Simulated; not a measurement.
# Optical spectrum of HgI2 (model structure), level by level, part 2 of 2

Aim: to see which settings the spectrum of HgI2 (model structure) depends on, and what each costs. The structure is a model built here, which may or may not match a known phase.

DFT, PBE, plane-wave PAW, default files, scalar-relativistic, independent-particle optical response without local fields.

So far. Step 4 (Functional r2SCAN): The static polarisability goes from 3.61 to 3.11 Å, the least direct gap goes from 1.59 to 1.85 eV, the onset goes from 1.99 to 2.34 eV and the strongest peak, at 3.00 eV before, now lies at 5.76 eV (another peak of like height takes the lead), at 1.7 times the base run's time.

**6. Another setting tried**

In this try the input is made faulty on purpose, to show what that does.

This step: DFT, PBE, plane-wave PAW, default files, scalar-relativistic, independent-particle optical response without local fields.

Input file input.yaml:

```yaml
crystal:
  lattice:
    - [4.3744154509, 0.0, 0.0]
    - [2.1872077255, 3.7883549072, 0.0]
    - [0.0, 0.0, 18.48]
  atoms:
    - { symbol: Hg, position: [0.0, 0.0, 0.5] }
    - { symbol: I, position: [0.6666666667, 0.6666666667, 0.405832942] }
    - { symbol: I, position: [0.3333333333, 0.3333333333, 0.594167058] }
kpoints:
  mp_grid: { grid: [7, 7, 1] }
scf:
  occupations: { method: fixed }
  max_iter: 60
hamiltonian:
  xc: pbe
  pseudopotentials: { kind: paw }
output:
  optics:
    e_range: [0, 12]
    de: 1.0
    sigma: 0.05
    nscf_kmesh: { grid: [12, 12, 1] }
    bands: { spectra_wanted_up_to: 12 }
```

Command:

```sh
$ dft run input.yaml --threads 4 --pin off --max-ram 8192MiB --backend cpu --events-out ev --progress --plain --runs-dir out
```

Numbers of over 12 decimals in the logs are rounded to 6 here.

Log:

```text
[...]
Crystal: 3 atoms, lattice volume = 306.248 Å³
Basis set: ecut = 420 eV, 6031 PW (Γ)
Bands: 33, of which v1, the nominal top of the filled ones, is band 27 counted from 1 (26 counted from 0)
Symmetry: 12 space group operations
[...]
k-points: 8 of 49
[...]
SCF iter   1: F=—  HF=-28839.960777 eV  |F-HF|=—  |Δ(HF+E_count)|=         —  Δρ=6.86e-4  dr2=4.40e-3  ethr=1.77e-3  ⟨swp⟩=6.5  Hψ=1108  notcnv=0  defer=31
[...]
SCF iter  10: F=-28839.961186 eV  HF=-28839.961186 eV  |F-HF|=3.64e-12  |Δ(HF+E_count)|=  1.82e-11  Δρ=9.65e-9  dr2=3.41e-13  ethr=1.00e-12  ⟨swp⟩=19.5  Hψ=1423  notcnv=0
SCF 1 converged in 10 iterations: F = -28839.961186 eV  dr2 = 3.41e-13
[...]
NSCF: frozen V_eff on 19 k-points
[...]
output.optics: what the bands over the 67 summed would add to eps1, eps2 and the energy-loss function is held between a lower and an upper bound (12 Lanczos steps). eps1, eps2 and their loss function (loss_summed_bands) are given on every row as the summed bands alone make them. Along an axis, on a row where the two bounds hold the loss function to about 1 % of the greater of itself and 0.5 % of |1/eps|, its cell (loss_completed) is given, with the completed eps1 and eps2 that it is formed of (a cell that is left empty reads nan in the table and null in the record). The two bounds hold it so along every axis on all 13 rows up to 12.000 eV. [rest of the remark cut]
SCF converged after 10 iterations
Free energy (F): -28839.961186 eV
[...]
Internal energy: -28839.961186 eV  (E = F + TS)
E sigma→0 (E₀):  -28839.961186 eV
Fermi energy:    -1.674113 eV
[...]
--- Band table (eV; the first three rows and the last of 8) ---
  k-point 0: bands = [... 23 lower, -2.1870, -2.1870, -1.6741, -1.6741, 0.0699, 2.6815, 4.0733, 4.1903, ... 2 higher]
  k-point 1: bands = [... 23 lower, -2.5140, -2.3679, -2.1665, -1.7133, 0.3949, 3.2432, 3.8182, 4.3224, ... 2 higher]
  k-point 2: bands = [... 23 lower, -2.9633, -2.7520, -2.2151, -1.7841, 0.2545, 3.3377, 4.5017, 4.7579, ... 2 higher]
  k-point 7: bands = [... 23 lower, -3.7776, -3.3794, -2.3054, -2.0599, 0.2669, 4.2035, 4.4332, 5.4415, ... 2 higher]
```

Wall time 13 s (4 threads of AMD EPYC 9R45, shared host); peak memory 1.3 GiB.

The run finished. A setting was moved off its sound value on purpose, so it serves as a test and not as the result.

The fault put into the input: rows far coarser than the lines (output.optics.de = 1.0).

The base run's input doesn't have this fault.

**7. Coarser mesh, 6×6×1**

A change of the response mesh tests the sum over the zone.

Edit input.yaml of step 6 so:

```diff
@@ -13,3 +13,2 @@
   occupations: { method: fixed }
-  max_iter: 60
 hamiltonian:
@@ -20,5 +19,5 @@
     e_range: [0, 12]
-    de: 1.0
+    de: 0.05
     sigma: 0.05
-    nscf_kmesh: { grid: [12, 12, 1] }
+    nscf_kmesh: { grid: [6, 6, 1] }
     bands: { spectra_wanted_up_to: 12 }
```

Log:

```text
[...]
Crystal: 3 atoms, lattice volume = 306.248 Å³
Basis set: ecut = 420 eV, 6031 PW (Γ)
Bands: 33, of which v1, the nominal top of the filled ones, is band 27 counted from 1 (26 counted from 0)
[...]
k-points: 8 of 49
[...]
SCF 1 converged in 10 iterations: F = -28839.961186 eV  dr2 = 3.41e-13
[...]
SCF converged after 10 iterations
Free energy (F): -28839.961186 eV
[...]
Fermi energy:    -1.674113 eV
[...]
(head of the table of spectra)
# eps_inf(xx yy zz) = 3.452517 3.452517 3.021196
# eps_inf_bands = all
# eps_inf_summed_bands(xx yy zz) = 3.385290 3.385290 2.953778
# eps_inf_completed(xx yy zz) = 3.452517 3.452517 3.021196
# k_sum = mesh_cells
# eps2_relative_error = 0.0038
# eps_inf_relative_error = 0.0038
# f_sum_n_eff(xx yy zz) = 21.207003 21.207003 21.148387 of n_electrons = 54.000000
# f_sum_n_eff_momentum_only(xx yy zz) = 15.335454 15.335454 15.241246
# n_bands = 67
# n_bands_set_by = photon_energy
# valid_up_to_ev = 16.927039
# evaluated_top_ev = 132.450000
# all_electron_strengths = true
# band_completion = completed
# lanczos_steps = 14
# wanted_up_to_ev = 12.000000
# change_inside_cells = 0.0041 (estimated)
```

Run time: 6.7 s. Hardware: 4 threads; peak memory 1.1 GiB.

Numbers from this step:

```
static polarisability along x                         : 3.607 Å
onset (0.5 % absorbance, or the direct gap if higher) : 1.986 eV
strongest absorbance peak                             : 3.002 eV
peak absorbance                                       : 23.08 %
least direct gap on the mesh                          : 1.590 eV
bands summed                                          : 67
spectra valid up to                                   : 16.93 eV
program's estimate of the k-sum error in Im epsilon   : 0.38 %
electrons in the f-sum                                : 21.21
```

The absorbance of the free sheet has structure finer than the step of the table below, so its rows give means over 0.5 eV, whole bins alone (the curve runs from 0 to 12 eV). Peaks (eV: height): base run 3.00: 23.1, 5.20: 21.8, 6.40: 19.4, 6.60: 16.5, 7.05: 13.9, 8.40: 13.8, 10.10: 8.80; coarser mesh, 6×6×1 3.00: 23.1, 5.20: 21.8, 6.40: 19.4, 6.60: 16.5, 7.05: 13.9, 8.40: 13.8, 10.10: 8.78.

The runs together. Absorbance of the free sheet against photon energy; means over each step:

```
photon energy (eV)  base run (%)  coarser mesh, 6×6×1 (%)
               1.0             0                        0
               1.5        0.0242                   0.0244
               2.0         0.641                    0.642
               2.5          4.97                     4.96
               3.0          13.2                     13.2
               3.5          7.18                     7.17
               4.0          6.67                     6.68
               4.5          3.07                     3.07
               5.0          9.86                     9.85
               5.5          9.81                     9.83
               6.0          8.09                     8.09
               6.5          14.9                     15.0
               7.0          10.8                     10.8
               7.5          8.04                     8.04
               8.0          7.70                     7.71
               8.5          11.6                     11.6
               9.0          8.71                     8.72
               9.5          6.97                     6.98
              10.0          7.72                     7.72
              10.5          6.64                     6.65
              11.0          6.29                     6.29
              11.5          5.92                     5.93
```

The static polarisability stays at 3.61 Å, the least direct gap stays at 1.59 eV, the onset stays at 1.99 eV and the strongest peak stays at 3.00 eV, in 50 % of the base run's time.

**8. Functional LDA**

Another local or semilocal functional on the same cell shows how much of the result is the choice of functional.

This step: DFT, LDA, plane-wave PAW, default files, scalar-relativistic, independent-particle optical response without local fields.

Edit input.yaml of step 7 so:

```diff
@@ -14,3 +14,3 @@
 hamiltonian:
-  xc: pbe
+  xc: lda
   pseudopotentials: { kind: paw }
@@ -21,3 +21,3 @@
     sigma: 0.05
-    nscf_kmesh: { grid: [6, 6, 1] }
+    nscf_kmesh: { grid: [12, 12, 1] }
     bands: { spectra_wanted_up_to: 12 }
```

Log:

```text
[...]
Crystal: 3 atoms, lattice volume = 306.248 Å³
Basis set: ecut = 420 eV, 6031 PW (Γ)
Bands: 33, of which v1, the nominal top of the filled ones, is band 27 counted from 1 (26 counted from 0)
[...]
k-points: 8 of 49
[...]
SCF 1 converged in 9 iterations: F = -28234.557005 eV  dr2 = 3.70e-12
[...]
SCF converged after 9 iterations
Free energy (F): -28234.557005 eV
[...]
Fermi energy:    -1.900441 eV
[...]
(head of the table of spectra)
# eps_inf(xx yy zz) = 3.615571 3.615571 3.097333
# eps_inf_bands = all
# eps_inf_summed_bands(xx yy zz) = 3.548153 3.548153 3.029757
# eps_inf_completed(xx yy zz) = 3.615571 3.615571 3.097333
# k_sum = mesh_cells
# eps2_relative_error = 0.0013
# eps_inf_relative_error = 0.0038
# f_sum_n_eff(xx yy zz) = 21.291102 21.291102 21.245168 of n_electrons = 54.000000
# f_sum_n_eff_momentum_only(xx yy zz) = 15.401631 15.401631 15.303494
# n_bands = 67
# n_bands_set_by = photon_energy
# valid_up_to_ev = 16.978386
# evaluated_top_ev = 132.650000
# all_electron_strengths = true
# band_completion = completed
# lanczos_steps = 10
# wanted_up_to_ev = 12.000000
# change_inside_cells = 0.0011 (estimated)
```

The job ended after 13 s (4 threads; peak memory 1.4 GiB).

Read-outs, printed or worked out from the files:

- static polarisability along x: 3.846 Å
- onset (0.5 % absorbance, or the direct gap if higher): 1.837 eV
- strongest absorbance peak: 5.007 eV
- peak absorbance: 23.83 %
- least direct gap on the mesh: 1.479 eV
- spectra valid up to: 16.98 eV
- program's estimate of the k-sum error in Im epsilon: 0.13 %
- electrons in the f-sum: 21.29

The absorbance of the free sheet has structure finer than the step of the table below, so its rows give means over 0.5 eV, whole bins alone (the curve runs from 0 to 12 eV). Peaks (eV: height): base run 3.00: 23.1, 5.20: 21.8, 6.40: 19.4, 6.60: 16.5, 7.05: 13.9, 8.40: 13.8, 10.10: 8.80; functional LDA 2.90: 22.6, 4.20: 9.27, 5.00: 23.7, 6.35: 20.8, 6.55: 16.2, 6.95: 14.2, 8.20: 13.8.

The runs together. The absorbance of the free sheet by photon energy; means over each step:

```
photon energy (eV)  base run (%)  functional LDA (%)
               1.0             0                   0
               1.5        0.0242              0.0869
               2.0         0.641                1.70
               2.5          4.97                5.33
               3.0          13.2                13.6
               3.5          7.18                6.64
               4.0          6.67                6.86
               4.5          3.07                3.19
               5.0          9.86                13.1
               5.5          9.81                8.25
               6.0          8.09                8.48
               6.5          14.9                14.1
               7.0          10.8                10.9
               7.5          8.04                6.98
               8.0          7.70                9.18
               8.5          11.6                10.7
               9.0          8.71                8.04
               9.5          6.97                6.87
              10.0          7.72                7.42
              10.5          6.64                6.47
              11.0          6.29                6.03
              11.5          5.92                6.17
```

The static polarisability goes from 3.61 to 3.85 Å, the least direct gap goes from 1.59 to 1.48 eV, the onset goes from 1.99 to 1.84 eV and the strongest peak, at 3.00 eV before, now lies at 5.01 eV (another peak of like height takes the lead), at about the same cost.

**9. Runs side by side**

Missteps, static runs and runs along another axis are left out of this table.

Times are for 4 threads of AMD EPYC 9R45, shared host. The runs compared:

```
no.                  run  strongest absorbance peak (eV)  static polarisability along x (Å)  least direct gap on the mesh (eV)  onset (0.5 % absorbance, or the direct gap if higher) (eV)     time  memory (GiB)
  1             spectrum                           3.002                              3.606                              1.590                                                       1.986     13 s           1.3
  2    functional r2SCAN                           5.759                              3.108                              1.851                                                       2.337     23 s           1.7
  3  spin-orbit coupling                           4.895                              3.761                              1.434                                                       1.887  1.8 min           2.6
  4  coarser mesh, 6×6×1                           3.002                              3.607                              1.590                                                       1.986    6.7 s           1.1
  5       functional LDA                           5.007                              3.846                              1.479                                                       1.837     13 s           1.4
```

**10. Summary of results**

```yaml
static_polarisability_along_x: 3.61 Å
onset_0p5_absorbance_or_the_direct_gap_if_higher: 1.99 eV
strongest_absorbance_peak: 3.00 eV
peak_absorbance: 23.1 %
```

**Reading.** The static polarisability, missteps apart, moves most in “functional r2SCAN” (-14 %), “functional LDA” (+7 %) and “spin-orbit coupling” (+4 %). It changes by under 1 % in “coarser mesh, 6×6×1”. In the base run the highest peak of the absorbance is 23.1 % of normally incident light, at 3.00 eV (E ∥ x, up to 12 eV). Excitons and phonon-assisted transitions are missing, and so are local fields; PBE gaps are as a rule too small, which pulls the onset down and the polarisability up, while the missing spin-orbit coupling works the other way with such heavy atoms. In the base run ε includes the program's bounded estimate of what the bands above those summed add. Spin-orbit coupling is left out of the base run although heavy atoms are present. In the base run the cell is 18.5 Å high, and the in-plane polarisability is (ε − 1) times that height over 4π; a run in another cell uses its own height.

[Logs are printed without paths, hosts, clocks, repeated set-up lines and the standing remarks that a program may print on its own settings, such as how far it seeks lower states.]

[Hosts, paths, dates, database ids (printed as entryN), source tags and the programs' standing remarks are cut or masked in the printed files.]
